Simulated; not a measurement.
# Optical spectrum of CdF2 (model structure), level by level

How far do the settings move the optical read-outs of CdF2 (model structure)? The cell was made here by substitution or stacking, whether or not such a phase is known.

Calculated with an electronic-structure code; DFT, PBE, plane-wave PAW, default files, scalar-relativistic, independent-particle optical response without local fields.

Report form: the programs' logs are mostly left out.

**1. The starting structure**

The cell holds 3 atoms: 1 Cd and 2 F. Its edges and angles: a = 2.960 Å, b = 2.960 Å, c = 28.210 Å, α = 90.0°, β = 90.0°, γ = 60.2°. All Cl replaced by F in a single layer of CdCl2. Vacuum lies along c. The height across the vacuum is the one that the program set for its solve, not the one typed.

**2. Relaxation**

The structure was built or cut out here, so it is relaxed before any spectrum is computed.

This step: DFT, PBE, plane-wave PAW, default files, scalar-relativistic, relaxation.

The input, input.yaml:

```yaml
crystal:
  lattice:
    - [2.95993756, 0.0, 0.0]
    - [1.47006705, 2.56882686, 0.0]
    - [0.0, 0.0, 18.87396684]
  atoms:
    - { symbol: Cd, position: [0.66717091, 0.66549302, 0.5] }
    - { symbol: F, position: [0.0, 0.0, 0.55841449] }
    - { symbol: F, position: [0.33434183, 0.33098603, 0.44158551] }
  periodic: [true, true, false]
kpoints:
  mp_grid: { grid: [10, 10, 1] }
scf:
  occupations: { method: fermi_dirac, width: 0.05 }
hamiltonian:
  xc: pbe
  pseudopotentials: { kind: paw }
output:
  forces: true
  stress: true
relax:
  f_tol: 0.02
  max_steps: 50
  cell: {}
```

On the command line:

```console
$ dft run input.yaml --threads 4 --pin off --max-ram 8192MiB --backend cpu --events-out ev --progress --plain --runs-dir out
```

The job ended after 16 s (4 threads of AMD EPYC 9R45, shared host; peak memory 0.78 GiB; 59 s of CPU time).

With the open boundary the program solves in a cell lengthened to 28.2 Å along the normal; volumes below are of that cell.

The steps of the relaxation:

| step | energy less that of the first step (eV) | largest force component (eV/Å) | volume (Å³) |
| --- | --- | --- | --- |
| 1 | 0.0000 | 3.8660 | 214.50 |
| 2 | -1.4364 | 1.0395 | 235.83 |
| 3 | -1.8124 | 0.2664 | 258.27 |
| 4 | -1.8285 | 0.0185 | 282.09 |
| 5 | -1.8649 | 0.0246 | 271.20 |
| 6 | -1.8647 | 0.0034 | 271.82 |
| 7* | -2.0907 | 0.0052 | 271.82 |
| 8 | -2.1781 | 0.0111 | 285.78 |
| 9 | -2.2023 | 0.0119 | 305.79 |
| 10 | -2.2049 | 0.0015 | 304.07 |
| 11* | -2.2455 | 0.0035 | 304.07 |
| 12 | -2.2456 | 0.0055 | 307.19 |
| 13 | -2.2452 | 0.0028 | 308.21 |
| 14* | -2.2475 | 0.0031 | 308.21 |

Relaxation steps marked * repeat the geometry before them on a plane-wave basis chosen anew for their cell, so energy and pressure can jump there.

Forces are held to the 2 operations that the run works with; a distortion that breaks them can't arise in this run.

| cell as run | before | after | change |
| --- | --- | --- | --- |
| a (Å) | 2.960 | 3.552 | +20.0 % |
| b (Å) | 2.960 | 3.552 | +20.0 % |
| γ (°) | 60.22 | 60.01 | -0.4 % |

The atoms that moved most (Å, along periodic axes as changes of fractional coordinates times the final cell, across vacuum about the mean position):

| atom | dx | dy | dz | length |
| --- | --- | --- | --- | --- |
| F3 | 0.000 | 0.004 | 0.108 | 0.108 |
| F2 | 0.000 | -0.004 | -0.108 | 0.108 |

The relaxed structure:

```
Cd F
1.0
     3.55161    0.00677    0.00000
     1.76980    3.07958    0.00000
     0.00000    0.00000   28.21005
Cd F
1 2
Direct
  0.66717 0.66549 0.33453
  0.00050 0.99883 0.36978
  0.33384 0.33216 0.29927
```

The relaxation ends with a largest force component of 0.0031 eV/Å.

**3. Spectrum**

The spectrum is a sum over vertical transitions between filled and empty bands at the fixed density, so many empty bands are needed.

This step: DFT, PBE, plane-wave PAW, default files, scalar-relativistic, independent-particle optical response without local fields.

The input, input.yaml:

```yaml
crystal:
  lattice:
    - [3.5516104583, 0.0067678617, 0.0]
    - [1.7697977974, 3.0795842981, 0.0]
    - [0.0, 0.0, 16.99]
  atoms:
    - { symbol: Cd, position: [0.6671709133, 0.6654930167, 0.5] }
    - { symbol: F, position: [0.0004977032, -0.0011693588, 0.5585402458] }
    - { symbol: F, position: [0.3338441235, 0.3321553922, 0.4414597542] }
kpoints:
  mp_grid: { grid: [9, 9, 1] }
scf:
  occupations: { method: fixed }
hamiltonian:
  xc: pbe
  pseudopotentials: { kind: paw }
output:
  optics:
    e_range: [0, 10]
    de: 0.05
    sigma: 0.15
    nscf_kmesh: { grid: [15, 15, 1] }
    bands: { spectra_wanted_up_to: 10 }
```

The job ended after 19 s (4 threads; peak memory 1.5 GiB; 72 s of CPU time).

This step gave:

| Item | Value |
| --- | --- |
| static polarisability along x | 0.6194 Å |
| onset (0.5 % absorbance, or the direct gap if higher) | 4.856 eV |
| strongest absorbance peak | 9.487 eV |
| peak absorbance | 7.481 % |
| least direct gap on the mesh | 3.872 eV |
| bands summed | 29 |
| spectra valid up to | 14.40 eV |
| program's estimate of the k-sum error in Im epsilon | 0.1 % |
| electrons in the f-sum | 5.094 |

The absorbance of the free sheet, E ∥ x or y has structure finer than the step of the table below, so its rows give means over 0.5 eV, whole bins alone (the curve runs from 0 to 10 eV). Peaks (eV: height): 9.50: 7.47.

Absorbance of the free sheet, E ∥ x or y against photon energy; means over each step:

photon energy (eV), absorbance of the free sheet, E ∥ x or y (%) and a bar:
```
      3.5       0.00 
      4.0       0.06 
      4.5       0.22 #
      5.0       1.55 #######
      5.5       2.49 ############
      6.0       2.22 ##########
      6.5       2.03 ##########
      7.0       1.94 #########
      7.5       2.66 ############
      8.0       2.60 ############
      8.5       2.80 #############
      9.0       4.07 ###################
      9.5       6.40 ##############################
```

**4. Spin-orbit coupling**

Spin-orbit coupling splits p, d and f bands, most on heavy atoms, and doubles the states to solve for.

This step: DFT, PBE, plane-wave PAW, default files, with spin-orbit coupling, independent-particle optical response without local fields.

Changes to input.yaml since step 3:

```diff
@@ -15,3 +15,6 @@
   xc: pbe
-  pseudopotentials: { kind: paw }
+  pseudopotentials: { kind: paw_fr }
+magnetization:
+  noncollinear: true
+  spin_orbit: true
 output:
```

It took 97 s on 4 threads; peak memory 3.9 GiB; 6 min of CPU time.

Read-outs, printed or worked out from the files:

| Property | Result |
| --- | --- |
| static polarisability along x | 0.6207 Å |
| onset (0.5 % absorbance, or the direct gap if higher) | 4.852 eV |
| strongest absorbance peak | 9.462 eV |
| peak absorbance | 7.494 % |
| least direct gap on the mesh | 3.833 eV |
| bands summed | 56 |
| spectra valid up to | 14.01 eV |
| program's estimate of the k-sum error in Im epsilon | 0.11 % |
| electrons in the f-sum | 4.896 |

The absorbance of the free sheet has structure finer than the step of the table below, so its rows give means over 0.5 eV, whole bins alone (the curve runs from 0 to 10 eV). Peaks (eV: height): base run 9.50: 7.47; spin-orbit coupling 9.45: 7.49.

The runs together. Table of absorbance of the free sheet by photon energy; means over each step:

| photon energy (eV) | base run (%) | spin-orbit coupling (%) |
| --- | --- | --- |
| 3.5 | 2.4e-4 | 3.2e-4 |
| 4.0 | 0.0559 | 0.0575 |
| 4.5 | 0.215 | 0.218 |
| 5.0 | 1.55 | 1.54 |
| 5.5 | 2.49 | 2.49 |
| 6.0 | 2.22 | 2.23 |
| 6.5 | 2.03 | 2.03 |
| 7.0 | 1.94 | 1.96 |
| 7.5 | 2.66 | 2.67 |
| 8.0 | 2.60 | 2.59 |
| 8.5 | 2.80 | 2.80 |
| 9.0 | 4.07 | 4.11 |
| 9.5 | 6.40 | 6.42 |

The static polarisability hardly moves (0.6194 to 0.6207 Å), the least direct gap goes from 3.87 to 3.83 eV and the onset hardly moves (4.856 to 4.852 eV), at 5.2 times the base run's time.

**5. Functional PBEsol**

The cell stays as it is, so only the potential changes with the functional.

This step: DFT, PBEsol, plane-wave PAW, default files, scalar-relativistic, independent-particle optical response without local fields.

Changes to input.yaml since step 4:

```diff
@@ -14,7 +14,4 @@
 hamiltonian:
-  xc: pbe
-  pseudopotentials: { kind: paw_fr }
-magnetization:
-  noncollinear: true
-  spin_orbit: true
+  xc: pbesol
+  pseudopotentials: { kind: paw }
 output:
```

It took 19 s on 4 threads; peak memory 1.5 GiB; 71 s of CPU time.

Read-outs, printed or worked out from the files:

* static polarisability along x: 0.6343 Å
* onset (0.5 % absorbance, or the direct gap if higher): 4.808 eV
* strongest absorbance peak: 9.429 eV
* peak absorbance: 7.584 %
* least direct gap on the mesh: 3.798 eV
* bands summed: 29
* spectra valid up to: 14.48 eV
* electrons in the f-sum: 5.198

The runs together. Absorbance of the free sheet against photon energy; read off at these points:

| photon energy (eV) | base run (%) | functional PBEsol (%) |
| --- | --- | --- |
| 3.500 | 0 | 2.8e-5 |
| 3.750 | 0.00244 | 0.00840 |
| 4.000 | 0.0495 | 0.0746 |
| 4.250 | 0.134 | 0.159 |
| 4.500 | 0.215 | 0.240 |
| 4.750 | 0.308 | 0.364 |
| 5.000 | 1.52 | 2.00 |
| 5.200 | 2.75 | 2.80 |
| 5.250 | 2.73 | 2.74 |
| 5.500 | 2.47 | 2.49 |
| 5.750 | 2.33 | 2.36 |
| 6.000 | 2.22 | 2.25 |
| 6.250 | 2.12 | 2.15 |
| 6.500 | 2.03 | 2.05 |
| 6.750 | 1.95 | 1.97 |
| 7.000 | 1.87 | 1.88 |
| 7.250 | 2.26 | 2.15 |
| 7.500 | 2.76 | 2.81 |
| 7.750 | 2.68 | 2.77 |
| 8.000 | 2.58 | 2.63 |
| 8.250 | 2.58 | 2.72 |
| 8.500 | 2.78 | 2.90 |
| 8.750 | 3.07 | 3.25 |
| 9.000 | 3.83 | 4.28 |
| 9.250 | 5.80 | 6.70 |
| 9.450 | 7.38 | 7.56 |
| 9.500 | 7.47 | 7.28 |
| 9.750 | 4.12 | 3.72 |
| 10.000 | 2.50 | 2.43 |

The static polarisability goes from 0.619 to 0.634 Å, the least direct gap goes from 3.87 to 3.80 eV and the onset goes from 4.86 to 4.81 eV, at about the same cost.

**6. Runs side by side**

Times are for 4 threads of AMD EPYC 9R45, shared host. The runs compared:

| no. | run | static polarisability along x (Å) | least direct gap on the mesh (eV) | onset (0.5 % absorbance, or the direct gap if higher) (eV) | time | memory (GiB) |
| --- | --- | --- | --- | --- | --- | --- |
| 1 | spectrum | 0.6194 | 3.872 | 4.856 | 19 s | 1.5 |
| 2 | spin-orbit coupling | 0.6207 | 3.833 | 4.852 | 97 s | 3.9 |
| 3 | functional PBEsol | 0.6343 | 3.798 | 4.808 | 19 s | 1.5 |

**7. What came out**

- static polarisability along x: 0.619 Å
- onset (0.5 % absorbance, or the direct gap if higher): 4.86 eV
- strongest absorbance peak: 9.49 eV
- peak absorbance: 7.48 %

The static polarisability moves most in “functional PBEsol” (+2 %). It changes by under 1 % in “spin-orbit coupling”. The absorbance passes 0.5 % only at 4.86 eV, 0.98 eV above the least direct gap: the lowest transitions are weak or forbidden for this polarisation, or few states take part. Across the runs of step 6 the static polarisability along x runs from 0.619 Å (spectrum) to 0.634 Å (functional PBEsol), while the wall time spans a factor of 5.2. Excitons and phonon-assisted transitions are missing, and so are local fields; PBE gaps are as a rule too small, which pulls the onset down and the polarisability up. In the base run ε includes the program's bounded estimate of what the bands above those summed add. In the base run the cell is 17.0 Å high, and the in-plane polarisability is (ε − 1) times that height over 4π; a run in another cell uses its own height. Besides steps told in other documents, this task had 1 step that ran out of time; those not told in a step above aren't shown.

[Logs are printed without paths, hosts, clocks, repeated set-up lines and the standing remarks that a program may print on its own settings, such as how far it seeks lower states.]

[Hosts, paths, dates, database ids (printed as entryN), source tags and the programs' standing remarks are cut or masked in the printed files.]
